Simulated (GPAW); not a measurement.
## Near-edge structure at the P K edge of CaNi2P2 (I4/mmm)

What does one-electron theory with a core hole give for the P K edge of CaNi2P2 (I4/mmm)?

Main program and level: GPAW 26.7.0; X-ray absorption from dipole matrix elements to empty bands, plane-wave PAW LDA.

Report form: the programs' logs are mostly left out.

### Step 1. The starting structure

Symmetry: I4/mmm, No. 139, tetragonal system. The conventional cell has a = 3.889 Å, b = 3.889 Å, c = 9.311 Å, α = 90.00°, β = 90.00°, γ = 90.00°. Nearest to Ni lie 4 P at 2.27 Å and 4 Ni at 2.75 Å and 4 Ca at 3.03 Å. Nearest to Ca lie 10 P at 2.98 to 3.50 Å and 8 Ni at 3.03 Å. Nearest to P lie 4 Ni at 2.27 Å and 1 P at 2.32 Å and 5 Ca at 2.98 to 3.50 Å. Farther neighbours are not listed.

### Step 2. Ground state of the crystal

The ground state comes first: it tells whether the system has a gap, which decides how the excited electron is treated.

File scf.py:

```python
import numpy as np
from ase import Atoms
from ase.parallel import parprint, paropen
from gpaw import GPAW, PW, FermiDirac, Mixer, MixerDif, setup_paths
from gpaw.test import gen
setup_paths.insert(0, '.')
gen('P', name='nch1s', xcname='LDA', corehole=(1, 0, 0), write_xml=True)
from gpaw.mpi import world
world.barrier()

atoms = Atoms('Ni2CaP2',
    cell=[[-1.94465983, 1.94465983, 4.65563127],
     [1.94465983, -1.94465983, 4.65563127],
     [1.94465983, 1.94465983, -4.65563127]],
    scaled_positions=[[0.25, 0.75, 0.5],
     [0.75, 0.25, 0.5],
     [0, 0, 0],
     [0.37561147, 0.37561147, 0],
     [0.62438853, 0.62438853, 0]],
    magmoms=[2.0, 2.0, 0.0, 0.0, 0.0],
    pbc=True)
atoms.calc = calc = GPAW(legacy_gpaw=True, mode=PW(430), xc='LDA', setups={3: 'nch1s'},
    kpts={'size': (9, 9, 9), 'gamma': True}, occupations=FermiDirac(0.05),
    charge=0, mixer=MixerDif(0.05, 8, 50), maxiter=150,
    convergence={'density': 0.0001}, txt='scf.txt')
energy = atoms.get_potential_energy() + calc.get_reference_energy()
ef = calc.get_fermi_level()
out = dict(energy=energy, fermi=ef, forces=atoms.get_forces().tolist(), magmoms=atoms.get_magnetic_moments().tolist())
parprint(f'all-electron energy {energy:.4f} eV, Fermi level {ef:.4f} eV')
ev = np.array([[calc.get_eigenvalues(k, s) for k in range(len(calc.get_ibz_k_points()))] for s in range(calc.get_number_of_spins())])
out['homo'], out['lumo'], out['counts'] = ev[ev < ef].max(), ev[ev > ef].min(), sorted(set((ev < ef).sum((0, 2)).tolist()))
out['filled'] = (ev[:, 0] < ef).sum(1).tolist()
import json
with paropen('out.json', 'w') as f:
    json.dump(out, f)
```

The run is started by

```sh
> OMP_NUM_THREADS=1 mpirun -n 4 gpaw python scf.py
```

Wall time 1.7 min (4 MPI ranks of Arm Neoverse V1, shared host); peak memory 0.34 GiB; 6.9 min of CPU time.

The mesh shows no gap, so the system is treated as a metal and the core electron is put at the Fermi level (neutral cell).

### Step 3. Supercell without a hole, the energy reference

The photon energy needs a difference of total energies, so the cell and mesh of the coming hole run are first run without a hole.

Edit scf.py of step 2 so:

```diff
@@ -10,15 +10,35 @@
 
-atoms = Atoms('Ni2CaP2',
-    cell=[[-1.94465983, 1.94465983, 4.65563127],
-     [1.94465983, -1.94465983, 4.65563127],
-     [1.94465983, 1.94465983, -4.65563127]],
-    scaled_positions=[[0.25, 0.75, 0.5],
+atoms = Atoms('Ni10Ca5P10',
+    cell=[[-1.94465983, -5.8339795, -4.65563127],
+     [1.94465983, 5.8339795, -4.65563127],
+     [5.8339795, -1.94465983, 4.65563127]],
+    scaled_positions=[[0.85, 0.95, 0.3],
+     [0.65, 0.55, 0.7],
+     [0.25, 0.75, 0.5],
+     [0.45, 0.15, 0.1],
+     [0.05, 0.35, 0.9],
+     [0.55, 0.85, 0.9],
+     [0.35, 0.45, 0.3],
+     [0.95, 0.65, 0.1],
+     [0.15, 0.05, 0.7],
      [0.75, 0.25, 0.5],
      [0, 0, 0],
+     [0.8, 0.6, 0.4],
+     [0.4, 0.8, 0.2],
+     [0.6, 0.2, 0.8],
+     [0.2, 0.4, 0.6],
+     [0.62438853, 0.62438853, 0],
+     [0.42438853, 0.22438853, 0.4],
+     [0.02438853, 0.42438853, 0.2],
+     [0.22438853, 0.82438853, 0.8],
+     [0.82438853, 0.02438853, 0.6],
      [0.37561147, 0.37561147, 0],
-     [0.62438853, 0.62438853, 0]],
-    magmoms=[2.0, 2.0, 0.0, 0.0, 0.0],
+     [0.17561147, 0.97561147, 0.4],
+     [0.77561147, 0.17561147, 0.2],
+     [0.97561147, 0.57561147, 0.8],
+     [0.57561147, 0.77561147, 0.6]],
+    magmoms=[2.0, 2.0, 2.0, 2.0, 2.0, 2.0, 2.0, 2.0, 2.0, 2.0, 0.0, 0.0, 0.0, 0.0, 0.0, 0.0, 0.0, 0.0, 0.0, 0.0, 0.0, 0.0, 0.0, 0.0, 0.0],
     pbc=True)
-atoms.calc = calc = GPAW(legacy_gpaw=True, mode=PW(430), xc='LDA', setups={3: 'nch1s'},
-    kpts={'size': (9, 9, 9), 'gamma': True}, occupations=FermiDirac(0.05),
+atoms.calc = calc = GPAW(legacy_gpaw=True, mode=PW(430), xc='LDA', setups={15: 'nch1s'},
+    kpts={'size': (3, 3, 3), 'gamma': True}, occupations=FermiDirac(0.1),
     charge=0, mixer=MixerDif(0.05, 8, 50), maxiter=150,
```

Elapsed: 3.8 min, on 4 MPI ranks; peak memory 0.54 GiB.

Reference energy: -598244.073 eV with the cores included.

### Step 4. Spectrum with XCH, P atom 4

The holes are 7.7 Å apart. In GPAW the data set carries the hole's charge, so charge=0 means a charged cell and charge=-1 a neutral one. The excited electron is kept in the cell, where it fills the lowest empty states and screens the hole. After the field has converged, empty bands are computed with the density fixed and the dipole matrix elements are summed.

The absorber has 4 Ni at 2.27 Å and 1 P at 2.32 Å (5-fold, site symmetry 4mm).

File xas.py:

```python
import numpy as np
from ase import Atoms
from ase.parallel import parprint, paropen
from gpaw import GPAW, PW, FermiDirac, Mixer, MixerDif, setup_paths
from gpaw.test import gen
setup_paths.insert(0, '.')
gen('P', name='fch1s', xcname='LDA', corehole=(1, 0, 1), write_xml=True)
from gpaw.mpi import world
world.barrier()

atoms = Atoms('Ni10Ca5P10',
    cell=[[-1.94465983, -5.8339795, -4.65563127],
     [1.94465983, 5.8339795, -4.65563127],
     [5.8339795, -1.94465983, 4.65563127]],
    scaled_positions=[[0.85, 0.95, 0.3],
     [0.65, 0.55, 0.7],
     [0.25, 0.75, 0.5],
     [0.45, 0.15, 0.1],
     [0.05, 0.35, 0.9],
     [0.55, 0.85, 0.9],
     [0.35, 0.45, 0.3],
     [0.95, 0.65, 0.1],
     [0.15, 0.05, 0.7],
     [0.75, 0.25, 0.5],
     [0, 0, 0],
     [0.8, 0.6, 0.4],
     [0.4, 0.8, 0.2],
     [0.6, 0.2, 0.8],
     [0.2, 0.4, 0.6],
     [0.62438853, 0.62438853, 0],
     [0.42438853, 0.22438853, 0.4],
     [0.02438853, 0.42438853, 0.2],
     [0.22438853, 0.82438853, 0.8],
     [0.82438853, 0.02438853, 0.6],
     [0.37561147, 0.37561147, 0],
     [0.17561147, 0.97561147, 0.4],
     [0.77561147, 0.17561147, 0.2],
     [0.97561147, 0.57561147, 0.8],
     [0.57561147, 0.77561147, 0.6]],
    magmoms=[2.0, 2.0, 2.0, 2.0, 2.0, 2.0, 2.0, 2.0, 2.0, 2.0, 0.0, 0.0, 0.0, 0.0, 0.0, 0.0, 0.0, 0.0, 0.0, 0.0, 0.0, 0.0, 0.0, 0.0, 0.0],
    pbc=True)
atoms.calc = calc = GPAW(legacy_gpaw=True, mode=PW(430), xc='LDA', setups={15: 'fch1s'},
    kpts={'size': (3, 3, 3), 'gamma': True}, occupations=FermiDirac(0.1),
    charge=-1, mixer=MixerDif(0.05, 8, 50), maxiter=150,
    convergence={'density': 0.0001}, txt='scf.txt')
energy = atoms.get_potential_energy() + calc.get_reference_energy()
ef = calc.get_fermi_level()
out = dict(energy=energy, fermi=ef, forces=atoms.get_forces().tolist(), magmoms=atoms.get_magnetic_moments().tolist())
parprint(f'all-electron energy {energy:.4f} eV, Fermi level {ef:.4f} eV')
ev = np.array([[calc.get_eigenvalues(k, s) for k in range(len(calc.get_ibz_k_points()))] for s in range(calc.get_number_of_spins())])
out['homo'], out['lumo'], out['counts'] = ev[ev < ef].max(), ev[ev > ef].min(), sorted(set((ev < ef).sum((0, 2)).tolist()))
out['filled'] = (ev[:, 0] < ef).sum(1).tolist()

from ase.units import Ha
from gpaw.xas import dipole_matrix_elements
nb = int(calc.get_number_of_electrons() / 2) + 262
top, nb = nb, nb + 8 + nb // 12
nscf = calc.fixed_density(kpts={'size': (4, 4, 4), 'gamma': True}, nbands=nb,
    convergence={'bands': top, 'eigenstates': 1e-5}, maxiter=60, txt='nscf.txt')
cell = atoms.cell.array
ops = [cell.T @ U.T @ np.linalg.inv(cell.T) for U in nscf.wfs.kd.symmetry.op_scc]
E = np.arange(-6, 34, 0.1)
fwhm = np.interp(E, [4, 25], [0.9, 3.5])
Y, X, zero, highest = 0, 0, 1e9, 1e9
for spin in range(nscf.get_number_of_spins()):
    wfs = nscf.wfs
    A = dipole_matrix_elements(wfs.setups[15])
    eps = np.zeros((wfs.kd.nibzkpts, nb))
    d = np.zeros((3, A.shape[1], wfs.kd.nibzkpts, nb), complex)
    for kpt in wfs.kpt_u:
        if kpt.s == spin and 15 in kpt.P_ani:
            eps[kpt.k] = kpt.eps_n * Ha
            d[:, :, kpt.k] = (kpt.weight * wfs.nspins / 2) ** 0.5 * np.inner(A, kpt.P_ani[15])
    world.sum(eps)
    world.sum(d)
    T = np.einsum('amkn,bmkn->abkn', d, d.conj()).real
    T = sum(np.einsum('ai,ijkn,bj->abkn', R, T, R) for R in ops) / len(ops)
    empty = eps > ef
    zero, highest = min(zero, eps[empty].min()), min(highest, eps[:, top - 1].min())
    lines = [(eps, T, empty)] if spin == 0 else lines + [(eps, T, empty)]
for eps, T, empty in lines:
    f = np.einsum('aakn->akn', T).reshape(3, -1)
    x = eps.ravel() - zero
    w = np.interp(x, E, fwhm) / 2.35482
    g = np.exp(-0.5 * ((E[:, None] - x) / w) ** 2) / (w * (2 * np.pi) ** 0.5)
    Y = Y + (f * empty.ravel()) @ g.T
    X = X + (f * ~empty.ravel()) @ g.T
out.update(E=E.round(2).tolist(), xas=Y.tolist(), xes=X.tolist(), zero=zero, valid=highest - zero, nk=len(eps), nb=nb)
for i in range(0, len(E), 10):
    parprint(f'{E[i]:7.2f}', *(f'{v:10.3e}' for v in Y[:, i]))
import json
with paropen('out.json', 'w') as f:
    json.dump(out, f)
```

The run is started by

```sh
> OMP_NUM_THREADS=1 mpirun -n 4 gpaw python xas.py
```

It took 24 min on 4 MPI ranks; peak memory 1.4 GiB; 1.6 h of CPU time.

The P K spectrum, P atom 4, excited-electron core hole (neutral cell) (energy from the lowest empty level; intensity scaled to a mean of 1 over the first 20 eV; polarised curves are means over the symmetry-equivalent atoms):

```csv
E (eV),isotropic,ε ⊥ c,ε ∥ c
-2.0,0.00,0.00,0.00
-1.5,0.00,0.00,0.00
-1.0,0.00,0.00,0.00
-0.5,0.09,0.10,0.07
0.0,0.47,0.52,0.38
0.5,1.01,0.85,1.34
1.0,1.40,0.83,2.54
1.5,1.17,0.77,1.97
2.0,0.93,0.64,1.51
2.5,0.96,0.53,1.83
3.0,0.99,0.57,1.84
3.5,1.26,0.99,1.81
4.0,1.64,1.46,1.98
4.5,1.81,1.75,1.93
5.0,1.51,1.60,1.33
5.5,1.19,1.38,0.80
6.0,1.04,1.24,0.64
6.5,1.03,1.18,0.72
7.0,1.19,1.30,0.95
7.5,1.33,1.46,1.06
8.0,1.34,1.51,0.99
8.5,1.28,1.47,0.90
9.0,1.17,1.34,0.81
9.5,1.01,1.15,0.72
10.0,0.86,0.97,0.64
10.5,0.75,0.83,0.58
11.0,0.67,0.74,0.55
11.5,0.64,0.69,0.55
12.0,0.67,0.69,0.61
12.5,0.73,0.72,0.76
13.0,0.80,0.72,0.96
13.5,0.83,0.68,1.13
14.0,0.83,0.64,1.21
14.5,0.81,0.61,1.19
15.0,0.79,0.62,1.13
15.5,0.79,0.66,1.05
16.0,0.80,0.71,0.98
16.5,0.82,0.78,0.91
17.0,0.84,0.83,0.86
17.5,0.87,0.88,0.84
18.0,0.88,0.89,0.85
18.5,0.88,0.89,0.87
19.0,0.87,0.86,0.90
19.5,0.85,0.82,0.91
20.0,0.82,0.78,0.89
20.5,0.78,0.74,0.87
21.0,0.76,0.72,0.84
21.5,0.74,0.71,0.80
22.0,0.73,0.71,0.76
22.5,0.72,0.72,0.72
23.0,0.72,0.74,0.67
23.5,0.72,0.76,0.62
24.0,0.72,0.79,0.58
24.5,0.72,0.80,0.54
25.0,0.72,0.82,0.52
25.5,0.72,0.83,0.50
26.0,0.72,0.84,0.49
26.5,0.73,0.84,0.49
27.0,0.72,0.84,0.49
27.5,0.71,0.82,0.49
28.0,0.69,0.79,0.49
28.5,0.67,0.76,0.49
29.0,0.64,0.72,0.48
29.5,0.60,0.67,0.47
30.0,0.58,0.63,0.46
30.5,0.56,0.60,0.47
31.0,0.55,0.58,0.50
31.5,0.56,0.57,0.54
32.0,0.58,0.58,0.60
```

Main maxima below 24 eV (height): 1.0 eV (1.40), 4.5 eV (1.81), 7.8 eV (1.35), 13.7 eV (0.84) and 18.4 eV (0.88). A K edge sees empty p states on the absorber.

The total-energy difference is 2131.46 eV. The functional leaves an error in such absolute values: in the free atom LDA prices this hole 8.5 eV below PBE (computed apart), and PBE is itself good to a few eV.

### Step 5. Reference energy of the cell

The cell and mesh change for the next run, so it gets a reference energy of its own.

File scf.py:

```python
import numpy as np
from ase import Atoms
from ase.parallel import parprint, paropen
from gpaw import GPAW, PW, FermiDirac, Mixer, MixerDif, setup_paths
from gpaw.test import gen
setup_paths.insert(0, '.')
gen('P', name='nch1s', xcname='LDA', corehole=(1, 0, 0), write_xml=True)
from gpaw.mpi import world
world.barrier()

atoms = Atoms('Ni2CaP2',
    cell=[[0, -3.88931967, 0],
     [-3.88931967, 0, 0],
     [1.94465983, -1.94465983, -4.65563127]],
    scaled_positions=[[0.25, 0.25, 0.5],
     [0.75, 0.75, 0.5],
     [0, 0, 0],
     [0.37561147, 0.62438853, 0.24877706],
     [0.62438853, 0.37561147, 0.75122294]],
    magmoms=[2.0, 2.0, 0.0, 0.0, 0.0],
    pbc=True)
atoms.calc = calc = GPAW(legacy_gpaw=True, mode=PW(430), xc='LDA', setups={3: 'nch1s'},
    kpts={'size': (5, 5, 5), 'gamma': True}, occupations=FermiDirac(0.1),
    charge=0, mixer=MixerDif(0.05, 8, 50), maxiter=150,
    convergence={'density': 0.0001}, txt='scf.txt')
energy = atoms.get_potential_energy() + calc.get_reference_energy()
ef = calc.get_fermi_level()
out = dict(energy=energy, fermi=ef, forces=atoms.get_forces().tolist(), magmoms=atoms.get_magnetic_moments().tolist())
parprint(f'all-electron energy {energy:.4f} eV, Fermi level {ef:.4f} eV')
ev = np.array([[calc.get_eigenvalues(k, s) for k in range(len(calc.get_ibz_k_points()))] for s in range(calc.get_number_of_spins())])
out['homo'], out['lumo'], out['counts'] = ev[ev < ef].max(), ev[ev > ef].min(), sorted(set((ev < ef).sum((0, 2)).tolist()))
out['filled'] = (ev[:, 0] < ef).sum(1).tolist()
import json
with paropen('out.json', 'w') as f:
    json.dump(out, f)
```

The run is started by

```sh
> OMP_NUM_THREADS=1 mpirun -n 4 gpaw python scf.py
```

Elapsed: 31 s, on 4 MPI ranks; peak memory 0.26 GiB.

### Step 6. Spectrum with XCH, P atom 4

A smaller cell brings the holes closer; here they are 3.9 Å apart.

Changed against the first core-hole run: supercell atoms from 25 to 5; the field's mesh follows (3×3×3 to 5×5×5).

File xas.py:

```python
import numpy as np
from ase import Atoms
from ase.parallel import parprint, paropen
from gpaw import GPAW, PW, FermiDirac, Mixer, MixerDif, setup_paths
from gpaw.test import gen
setup_paths.insert(0, '.')
gen('P', name='fch1s', xcname='LDA', corehole=(1, 0, 1), write_xml=True)
from gpaw.mpi import world
world.barrier()

atoms = Atoms('Ni2CaP2',
    cell=[[0, -3.88931967, 0],
     [-3.88931967, 0, 0],
     [1.94465983, -1.94465983, -4.65563127]],
    scaled_positions=[[0.25, 0.25, 0.5],
     [0.75, 0.75, 0.5],
     [0, 0, 0],
     [0.37561147, 0.62438853, 0.24877706],
     [0.62438853, 0.37561147, 0.75122294]],
    magmoms=[2.0, 2.0, 0.0, 0.0, 0.0],
    pbc=True)
atoms.calc = calc = GPAW(legacy_gpaw=True, mode=PW(430), xc='LDA', setups={3: 'fch1s'},
    kpts={'size': (5, 5, 5), 'gamma': True}, occupations=FermiDirac(0.1),
    charge=-1, mixer=MixerDif(0.05, 8, 50), maxiter=150,
    convergence={'density': 0.0001}, txt='scf.txt')
energy = atoms.get_potential_energy() + calc.get_reference_energy()
ef = calc.get_fermi_level()
out = dict(energy=energy, fermi=ef, forces=atoms.get_forces().tolist(), magmoms=atoms.get_magnetic_moments().tolist())
parprint(f'all-electron energy {energy:.4f} eV, Fermi level {ef:.4f} eV')
ev = np.array([[calc.get_eigenvalues(k, s) for k in range(len(calc.get_ibz_k_points()))] for s in range(calc.get_number_of_spins())])
out['homo'], out['lumo'], out['counts'] = ev[ev < ef].max(), ev[ev > ef].min(), sorted(set((ev < ef).sum((0, 2)).tolist()))
out['filled'] = (ev[:, 0] < ef).sum(1).tolist()

from ase.units import Ha
from gpaw.xas import dipole_matrix_elements
nb = int(calc.get_number_of_electrons() / 2) + 55
top, nb = nb, nb + 8 + nb // 12
nscf = calc.fixed_density(kpts={'size': (6, 6, 6), 'gamma': True}, nbands=nb,
    convergence={'bands': top, 'eigenstates': 1e-5}, maxiter=60, txt='nscf.txt')
cell = atoms.cell.array
ops = [cell.T @ U.T @ np.linalg.inv(cell.T) for U in nscf.wfs.kd.symmetry.op_scc]
E = np.arange(-6, 34, 0.1)
fwhm = np.interp(E, [4, 25], [0.9, 3.5])
Y, X, zero, highest = 0, 0, 1e9, 1e9
for spin in range(nscf.get_number_of_spins()):
    wfs = nscf.wfs
    A = dipole_matrix_elements(wfs.setups[3])
    eps = np.zeros((wfs.kd.nibzkpts, nb))
    d = np.zeros((3, A.shape[1], wfs.kd.nibzkpts, nb), complex)
    for kpt in wfs.kpt_u:
        if kpt.s == spin and 3 in kpt.P_ani:
            eps[kpt.k] = kpt.eps_n * Ha
            d[:, :, kpt.k] = (kpt.weight * wfs.nspins / 2) ** 0.5 * np.inner(A, kpt.P_ani[3])
    world.sum(eps)
    world.sum(d)
    T = np.einsum('amkn,bmkn->abkn', d, d.conj()).real
    T = sum(np.einsum('ai,ijkn,bj->abkn', R, T, R) for R in ops) / len(ops)
    empty = eps > ef
    zero, highest = min(zero, eps[empty].min()), min(highest, eps[:, top - 1].min())
    lines = [(eps, T, empty)] if spin == 0 else lines + [(eps, T, empty)]
for eps, T, empty in lines:
    f = np.einsum('aakn->akn', T).reshape(3, -1)
    x = eps.ravel() - zero
    w = np.interp(x, E, fwhm) / 2.35482
    g = np.exp(-0.5 * ((E[:, None] - x) / w) ** 2) / (w * (2 * np.pi) ** 0.5)
    Y = Y + (f * empty.ravel()) @ g.T
    X = X + (f * ~empty.ravel()) @ g.T
out.update(E=E.round(2).tolist(), xas=Y.tolist(), xes=X.tolist(), zero=zero, valid=highest - zero, nk=len(eps), nb=nb)
for i in range(0, len(E), 10):
    parprint(f'{E[i]:7.2f}', *(f'{v:10.3e}' for v in Y[:, i]))
import json
with paropen('out.json', 'w') as f:
    json.dump(out, f)
```

The run is started by

```sh
> OMP_NUM_THREADS=1 mpirun -n 4 gpaw python xas.py
```

The job ended after 91 s (4 MPI ranks; peak memory 0.43 GiB).

These settings depart from the first run's and aren't meant as converged.

Against the first run the r.m.s. difference is 12 %. The highest intensity below 16 eV goes from 4.5 eV (1.81) to 4.1 eV (1.84).

```csv
E (eV),first run,this run
-2.0,0.00,0.00
-0.5,0.09,0.09
1.0,1.40,1.25
2.5,0.96,0.87
4.0,1.64,1.83
5.5,1.19,1.12
7.0,1.19,1.48
8.5,1.28,1.07
10.0,0.86,0.69
11.5,0.64,0.69
13.0,0.80,0.81
14.5,0.81,0.74
16.0,0.80,0.84
17.5,0.87,0.91
19.0,0.87,0.86
20.5,0.78,0.77
22.0,0.73,0.74
23.5,0.72,0.73
25.0,0.72,0.74
26.5,0.73,0.72
28.0,0.69,0.63
29.5,0.60,0.54
31.0,0.55,0.54
```

(Part 1 of 2 ends here.)

[Logs are printed without paths, hosts, clocks, repeated set-up lines and the standing remarks that a program may print on its own settings, such as how far it seeks lower states.]

[Hosts, paths, dates, database ids (printed as entryN), source tags and the programs' standing remarks are cut or masked in the printed files.]

[Lists of maxima count a maximum above −3 eV only where it reaches 4 % of the highest in the window and stands out from its surroundings by 2 % of it (1.5 % where it reaches 55 %); shoulders and weaker maxima are passed over, and of the rest the first, up to two pre-edge ones and the few strongest are named.]
